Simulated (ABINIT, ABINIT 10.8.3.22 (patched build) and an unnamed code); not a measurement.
## NaCl (Fm-3m): one GW calculation in two programs

Wanted: a cross-check of GW on NaCl (Fm-3m) between programs and kinds of potentials.

Program: ABINIT 10.8.3.22 (patched build) and the unnamed code. Level of theory: PBE and many-body steps on it, plane waves. Results are calculated unless marked as measured.

The database entry behind the starting cell differs from later determinations by our own check (an axis about 0.4 % short against later determinations), so it need not match the best structure at ambient conditions.

## (1) Set-up

It takes space group Fm-3m (No. 225, cubic). The conventional cell has a = 5.620 Å, b = 5.620 Å, c = 5.620 Å, α = 90.00°, β = 90.00°, γ = 90.00°. Nearest to Na lie 6 Cl at 2.81 Å. Nearest to Cl lie 6 Na at 2.81 Å. Farther neighbours and most contacts between anions are not listed.

The cell and positions come from the Crystallography Open Database and are kept as given unless a step says otherwise.

## (2) Empty states on the mesh, 4×4×4 mesh, 88 bands

This step: ABINIT 10.8.3.22 (patched build); DFT, PBE, plane waves, norm-conserving pseudopotentials.

The sums over transitions need many empty states on a uniform mesh; this step solves for them.

run.abi reads:

```
acell 3*1.0 Angstrom
rprim 
  0.000000000000 2.810000000000 2.810000000000
  2.810000000000 0.000000000000 2.810000000000
  2.810000000000 2.810000000000 0.000000000000
ntypat 2
znucl 11 17
natom 2
typat 1 2
xred 
  0.000000000000 0.000000000000 0.000000000000
  0.500000000000 0.500000000000 0.500000000000
pp_dirpath "pseudos"
pseudos "Na.upf, Cl.upf"
ecut 38
ngkpt 4 4 4
nshiftk 1
shiftk 0 0 0
kptopt 1
chksymbreak 0
iscf -2
irdden 1
istwfk *1
nband 88
nbdbuf 8
tolwfr 1e-09
nstep 60
prtvol 0
indata_prefix "in"
outdata_prefix "out"
tmpdata_prefix "tmp"
```

Started as:

```bash
$ abinit run.abi > log
```

Numbers of over 12 decimals in the logs are rounded to 6 here.

The log of the run:

```text
.Version 10.8.3.22 of ABINIT. v10.8.2 released Aug 2026.

 Symmetries : space group Fm -3 m (#225); Bravais cF (face-center cubic)
[... echo of the input left out ...]
== DATASET  1 ==================================================================
-   mpi_nproc: 1, omp_nthreads: -1 (-1 if OMP is not activated)

--- !DatasetInfo
iteration_state: {dtset: 1, }
dimensions: {natom: 2, nkpt: 8, mband: 88, nsppol: 1, nspinor: 1, nspden: 1, mpw: 3383, }
cutoff_energies: {ecut:  38.0, pawecutdg:  -1.0, }
[...]
2.80427    2.88683    2.90839    2.90839    2.90839    2.91871    2.91871    2.91871
   3.02479    3.02479    3.02479    3.04581    3.10904    3.10905    3.18257    3.18592
 prteigrs : prtvol=0 or 1, do not print more k-points.

== END DATASET(S) ==============================================================
================================================================================

 -outvars: echo values of variables after computation  --------
            nband          88
             nkpt           8
          spgroup         225
 [... the other variables as echoed above ...]

 Calculation completed.
```

It took 47 s on 1 MPI rank of Intel Xeon Platinum 8375C at 2.90GHz (Ice Lake), shared host; peak memory 0.1 GiB.

This step gave:

```yaml
gap: 5.150 eV
k_of_the_valence_top: 0, 0, 0
k_of_the_conduction_bottom: 0, 0, 0
least_direct_gap: 5.150 eV
k_points_computed: 8
lowest_point_of_the_top_converged_band_above_the_valence_top: 76.1511 eV
```

On this mesh the gap is 5.150 eV.

The density comes from a self-consistent run that is not shown.

## (3) Screening, 4×4×4 mesh, 37 bands, screening to 114.3 eV

The RPA dielectric matrix is built and inverted for each q.

This step: RPA screening on PBE, plane waves, norm-conserving pseudopotentials.

Edit run.abi of step 2 so:

```diff
@@ -20,10 +20,11 @@
 chksymbreak 0
-iscf -2
-irdden 1
 istwfk *1
-nband 88
-nbdbuf 8
-tolwfr 1e-09
-nstep 60
-prtvol 0
+occopt 1
+irdwfk 1
+optdriver 3
+nband 37
+ecuteps 4.2
+inclvkb 2
+awtr 1
+symchi 1
 indata_prefix "in"
```

Started as:

```bash
$ abinit run.abi > log
```

The log of the run:

```text
.Version 10.8.3.22 of ABINIT. v10.8.2 released Aug 2026.

 Symmetries : space group Fm -3 m (#225); Bravais cF (face-center cubic)
[... echo of the input left out ...]
== DATASET  1 ==================================================================
-   mpi_nproc: 1, omp_nthreads: -1 (-1 if OMP is not activated)

--- !DatasetInfo
iteration_state: {dtset: 1, }
dimensions: {natom: 2, nkpt: 8, mband: 37, nsppol: 1, nspinor: 1, nspden: 1, mpw: 3383, }
cutoff_energies: {ecut:  38.0, pawecutdg:  -1.0, }
electrons: {nelect:   1.60000000E+01, charge:   0.00000000E+00, occopt:   1.00000000E+00, tsmear:   1.00000000E-02, }

 SCREENING: Calculation of the susceptibility and dielectric matrices

 Based on a program developped by R.W. Godby, V. Olevano, G. Onida, and L. Reining.
 Incorporated in ABINIT by V. Olevano, G.-M. Rignanese, and M. Torrent.
.Using double precision arithmetic ; gwpc =  8

[... cell and pseudopotentials left out ...]
--------------------------------------------------------------------------------

 ==== K-mesh for the wavefunctions ====
 Number of points in the irreducible wedge :     8
[... list of points left out ...]
 Together with 48 symmetry operations and time-reversal symmetry
 yields    64 points in the full Brillouin Zone.

 ==== Q-mesh for the screening function ====
 Number of points in the irreducible wedge :     8
[... list of points left out ...]
 Together with 48 symmetry operations and time-reversal symmetry
 yields    64 points in the full Brillouin Zone.

 setmesh: FFT mesh size selected  =    27x   27x   27
          total number of points  =        19683

 vcoul_init : cutoff-mode = AUXILIARY_FUNCTION
 q-points for optical limit:   1
     1)      0.000010    0.000020    0.000030

- screening: taking advantage of time-reversal symmetry
- Maximum band index for partially occupied states nbvw = 8
- Remaining bands to be divided among processors   nbcw = 29
- Number of bands treated by each node ~29

 Number of electrons calculated from density =   16.0000; Expected =   16.0000
 average of density, n =  0.053429
 r_s =    1.6471
 omega_plasma =   22.2968 [eV]

 calculating chi0 at frequencies [eV] :
  1    0.000000E+00    0.000000E+00
  2    0.000000E+00    2.229681E+01

--------------------------------------------------------------------------------
  q-point number  1        q = ( 0.000000, 0.000000, 0.000000) [r.l.u.]
--------------------------------------------------------------------------------
[... chi0 elements left out ...]
 For q-point:  0.000010 0.000020 0.000030
  dielectric constant =   2.3604
  dielectric constant without local fields =   2.7744

  Average fulfillment of the sum rule on Im[epsilon] for q-point    1 :     35.73  [%]
[... wings left out ...]
  q-point number  2        q = ( 0.250000, 0.000000, 0.000000) [r.l.u.]
--------------------------------------------------------------------------------
[... chi0 elements left out ...]
  Average fulfillment of the sum rule on Im[epsilon] for q-point    2 :     49.23  [%]

 [... 6 further q-points ...]
```

Run time: 11 s. Hardware: 1 MPI rank; peak memory 0.19 GiB.

This step gave:

* ε∞ with local fields, on this mesh, along the program's q direction: 2.360
* the same without local fields: 2.774
* plasma frequency: 22.30 eV
* plane waves in the screening matrix: 113

Local fields lower ε∞ by 15 %. On a Γ-centred mesh this coarse the value itself is usually too large, while a short band sum pulls it down.

## (4) ABINIT, norm-conserving, Godby-Needs plasmon pole

The self-energy is evaluated for the states that the input lists, and the levels follow from it, in one-shot runs by the linearised quasiparticle equation.

This step: G0W0 on PBE, plane waves, norm-conserving pseudopotentials.

Edit run.abi of step 3 so:

```diff
@@ -23,8 +23,15 @@
 irdwfk 1
-optdriver 3
+optdriver 4
 nband 37
+gwcalctyp 0
+ecutsigx 38
+symsigma 1
+nkptgw 1
+kptgw 
+  0.0000000000 0.0000000000 0.0000000000
+bdgw 
+  6 12
 ecuteps 4.2
-inclvkb 2
-awtr 1
-symchi 1
+irdscr 1
+ppmodel 1
 indata_prefix "in"
```

Started as:

```bash
$ abinit run.abi > log
```

The log of the run:

```text
.Version 10.8.3.22 of ABINIT. v10.8.2 released Aug 2026.

 Symmetries : space group Fm -3 m (#225); Bravais cF (face-center cubic)
[... echo of the input left out ...]
== DATASET  1 ==================================================================
-   mpi_nproc: 1, omp_nthreads: -1 (-1 if OMP is not activated)

--- !DatasetInfo
iteration_state: {dtset: 1, }
dimensions: {natom: 2, nkpt: 8, mband: 37, nsppol: 1, nspinor: 1, nspden: 1, mpw: 3383, }
cutoff_energies: {ecut:  38.0, pawecutdg:  -1.0, }
electrons: {nelect:   1.60000000E+01, charge:   0.00000000E+00, occopt:   1.00000000E+00, tsmear:   1.00000000E-02, }

 SIGMA: Calculation of the GW corrections

 Based on a program developped by R.W. Godby, V. Olevano, G. Onida, and L. Reining.
 Incorporated in ABINIT by V. Olevano, G.-M. Rignanese, and M. Torrent.
.Using double precision arithmetic ; gwpc =  8

[... cell and pseudopotentials left out ...]
--------------------------------------------------------------------------------

 ==== K-mesh for the wavefunctions ====
 Number of points in the irreducible wedge :     8
[... list of points left out ...]
 Together with 48 symmetry operations and time-reversal symmetry
 yields    64 points in the full Brillouin Zone.

 ==== Q-mesh for screening function ====
 Number of points in the irreducible wedge :     8
[... list of points left out ...]
 Together with 48 symmetry operations and time-reversal symmetry
 yields    64 points in the full Brillouin Zone.

 vcoul_init : cutoff-mode = AUXILIARY_FUNCTION
 q-points for optical limit:   1
     1)      0.000010    0.000020    0.000030
 setmesh: FFT mesh size selected  =    45x   45x   45
          total number of points  =        91125

 Number of electrons calculated from density =   16.0000; Expected =   16.0000
 average of density, n =  0.053429
 r_s =    1.6471
 omega_plasma =   22.2968 [eV]

 === KS Band Gaps ===
  >>>> For spin  1
   Minimum direct gap =   5.1497 [eV], located at k-point      :   0.0000  0.0000  0.0000
   Fundamental gap    =   5.1497 [eV], Top of valence bands at :   0.0000  0.0000  0.0000
                                       Bottom of conduction at :   0.0000  0.0000  0.0000
 SIGMA fundamental parameters:
 PLASMON POLE MODEL  1
 number of plane-waves for SigmaX                 3383
 number of plane-waves for SigmaC and W            113
 number of plane-waves for wavefunctions          3383
 number of bands                                    37
 number of independent spin polarizations            1
 number of spinorial components                      1
 number of k-points in IBZ                           8
 number of q-points in IBZ                           8
 number of symmetry operations                      48
 number of k-points in BZ                           64
 number of q-points in BZ                           64
 number of frequencies for dSigma/dE                 9
 frequency step for dSigma/dE [eV]                0.25
 number of omega for Sigma on real axis              0
 max omega for Sigma on real axis  [eV]           0.00
 zcut for avoiding poles [eV]                     0.10

 EPSILON^-1 parameters (SCR file):
 dimension of the eps^-1 matrix on file            113
 dimension of the eps^-1 matrix used               113
 number of plane-waves for wavefunctions          3383
 number of bands                                    37
 number of q-points in IBZ                           8
 number of frequencies                               2
 number of real frequencies                          1
 number of imag frequencies                          1

 matrix elements of self-energy operator (all in [eV])

 Perturbative Calculation

--- !SelfEnergy_ee
iteration_state: {dtset: 1, }
kpoint     : [   0.000,    0.000,    0.000, ]
spin       : 1
KS_gap     :    5.150
QP_gap     :    7.917
Delta_QP_KS:    2.767
data: !SigmaeeData |
     Band     E0 <VxcDFT>   SigX SigC(E0)      Z dSigC/dE  Sig(E)    E-E0       E
        6  -0.539 -14.493 -18.927   2.387   0.816  -0.226 -16.163  -1.669  -2.208
        7  -0.539 -14.493 -18.927   2.387   0.816  -0.226 -16.163  -1.669  -2.208
        8  -0.539 -14.493 -18.927   2.387   0.816  -0.226 -16.163  -1.669  -2.208
        9   4.611  -8.178  -4.163  -2.748   0.867  -0.154  -7.080   1.098   5.709
       10  10.523  -8.376  -3.599  -2.834   0.860  -0.163  -6.706   1.671  12.194
       11  10.523  -8.376  -3.599  -2.834   0.860  -0.163  -6.706   1.671  12.194
       12  10.523  -8.376  -3.599  -2.834   0.860  -0.163  -6.706   1.671  12.194

== END DATASET(S) ==============================================================
================================================================================

 -outvars: echo values of variables after computation  --------
           etotal      0.0000000000E+00
            nband          37
             nkpt           8
          spgroup         225
 [... the other variables as echoed above ...]

 Calculation completed.
```

Wall time 3.9 s (1 MPI rank); peak memory 0.23 GiB.

Numbers from this step:

```yaml
g0w0_gap_on_the_points_computed: 7.917 eV
starting_gap_on_the_mesh: 5.150 eV
k_of_the_valence_top: 0, 0, 0
k_of_the_conduction_bottom: 0, 0, 0
z_at_the_valence_top: 0.816
z_at_the_conduction_bottom: 0.867
least_direct_g0w0_gap_on_the_computed_points: 7.917 eV
```

The gap on the mesh goes from 5.15 eV to 7.92 eV, a correction of +2.77 eV.

## (5) Screening, 4×4×4 mesh, 37 bands, screening to 114.3 eV

This step: RPA screening on PBE, plane waves, norm-conserving pseudopotentials.

Edit run.abi of step 4 so:

```diff
@@ -23,15 +23,14 @@
 irdwfk 1
-optdriver 4
+optdriver 3
 nband 37
-gwcalctyp 0
-ecutsigx 38
-symsigma 1
-nkptgw 1
-kptgw 
-  0.0000000000 0.0000000000 0.0000000000
-bdgw 
-  6 12
 ecuteps 4.2
-irdscr 1
-ppmodel 1
+inclvkb 2
+awtr 1
+symchi 1
+gwcalctyp 2
+nfreqre 16
+freqremax 40 eV
+nfreqim 8
+spmeth 1
+nomegasf 120
 indata_prefix "in"
```

Started as:

```bash
$ abinit run.abi > log
```

The log of the run:

```text
.Version 10.8.3.22 of ABINIT. v10.8.2 released Aug 2026.

 Symmetries : space group Fm -3 m (#225); Bravais cF (face-center cubic)
[... echo of the input left out ...]
== DATASET  1 ==================================================================
-   mpi_nproc: 1, omp_nthreads: -1 (-1 if OMP is not activated)

--- !DatasetInfo
iteration_state: {dtset: 1, }
dimensions: {natom: 2, nkpt: 8, mband: 37, nsppol: 1, nspinor: 1, nspden: 1, mpw: 3383, }
cutoff_energies: {ecut:  38.0, pawecutdg:  -1.0, }
electrons: {nelect:   1.60000000E+01, charge:   0.00000000E+00, occopt:   1.00000000E+00, tsmear:   1.00000000E-02, }

 SCREENING: Calculation of the susceptibility and dielectric matrices

 Based on a program developped by R.W. Godby, V. Olevano, G. Onida, and L. Reining.
 Incorporated in ABINIT by V. Olevano, G.-M. Rignanese, and M. Torrent.
.Using double precision arithmetic ; gwpc =  8

[... cell and pseudopotentials left out ...]
--------------------------------------------------------------------------------

 ==== K-mesh for the wavefunctions ====
 Number of points in the irreducible wedge :     8
[... list of points left out ...]
 Together with 48 symmetry operations and time-reversal symmetry
 yields    64 points in the full Brillouin Zone.

 ==== Q-mesh for the screening function ====
 Number of points in the irreducible wedge :     8
[... list of points left out ...]
 Together with 48 symmetry operations and time-reversal symmetry
 yields    64 points in the full Brillouin Zone.

 setmesh: FFT mesh size selected  =    27x   27x   27
          total number of points  =        19683

 vcoul_init : cutoff-mode = AUXILIARY_FUNCTION
 q-points for optical limit:   1
     1)      0.000010    0.000020    0.000030

- screening: taking advantage of time-reversal symmetry
- Maximum band index for partially occupied states nbvw = 8
- Remaining bands to be divided among processors   nbcw = 29
- Number of bands treated by each node ~29

 Number of electrons calculated from density =   16.0000; Expected =   16.0000
 average of density, n =  0.053429
 r_s =    1.6471
 omega_plasma =   22.2968 [eV]

 calculating chi0 at frequencies [eV] :
  1    0.000000E+00    0.000000E+00
  2    2.666667E+00    0.000000E+00
  3    5.333333E+00    0.000000E+00
[...]
23    0.000000E+00    5.678611E+01
 24    0.000000E+00    7.995545E+01

--------------------------------------------------------------------------------
  q-point number  1        q = ( 0.000000, 0.000000, 0.000000) [r.l.u.]
--------------------------------------------------------------------------------
[... chi0 elements left out ...]
  [... further frequencies ...]

 No. of calculated frequencies >  15, stop printing
 For q-point:  0.000010 0.000020 0.000030
  dielectric constant =   2.3629
  dielectric constant without local fields =   2.7780

  Average fulfillment of the sum rule on Im[epsilon] for q-point    1 :     35.73  [%]
[... wings left out ...]
  q-point number  2        q = ( 0.250000, 0.000000, 0.000000) [r.l.u.]
--------------------------------------------------------------------------------
[... chi0 elements left out ...]
  [... further frequencies ...]

 No. of calculated frequencies >  15, stop printing
  Average fulfillment of the sum rule on Im[epsilon] for q-point    2 :     49.23  [%]

 [... 6 further q-points ...]
```

Run time: 15 s. Hardware: 1 MPI rank; peak memory 0.21 GiB.

This step gave:

| Quantity | Value |
| --- | --- |
| ε∞ with local fields, on this mesh, along the program's q direction | 2.363 |
| the same without local fields | 2.778 |
| plasma frequency | 22.30 eV |
| plane waves in the screening matrix | 113 |

[end of part 1 of 2]

[Paths, hosts, dates, memory and timing lines, banners, echoed tables and standing remarks are left out of the program output.]

[Logs are printed without paths, hosts, clocks, repeated set-up lines and the standing remarks that a program may print on its own settings, such as how far it seeks lower states.]

[Runs of the session that timed out or met a known fault of the program may be left out.]

[Hosts, paths, dates, database ids (printed as entryN), source tags and the programs' standing remarks are cut or masked in the printed files.]

[G0W0 gaps are taken among the corrected bands and points alone; a level outside them can change the order at an edge.]

[Where the unnamed code stands beside ABINIT at settings called matched, ABINIT's density can come from a denser mesh and the files from another edition; pairs whose starting gaps differed by over 0.03 eV were left out, so agreement reads better than it is.]
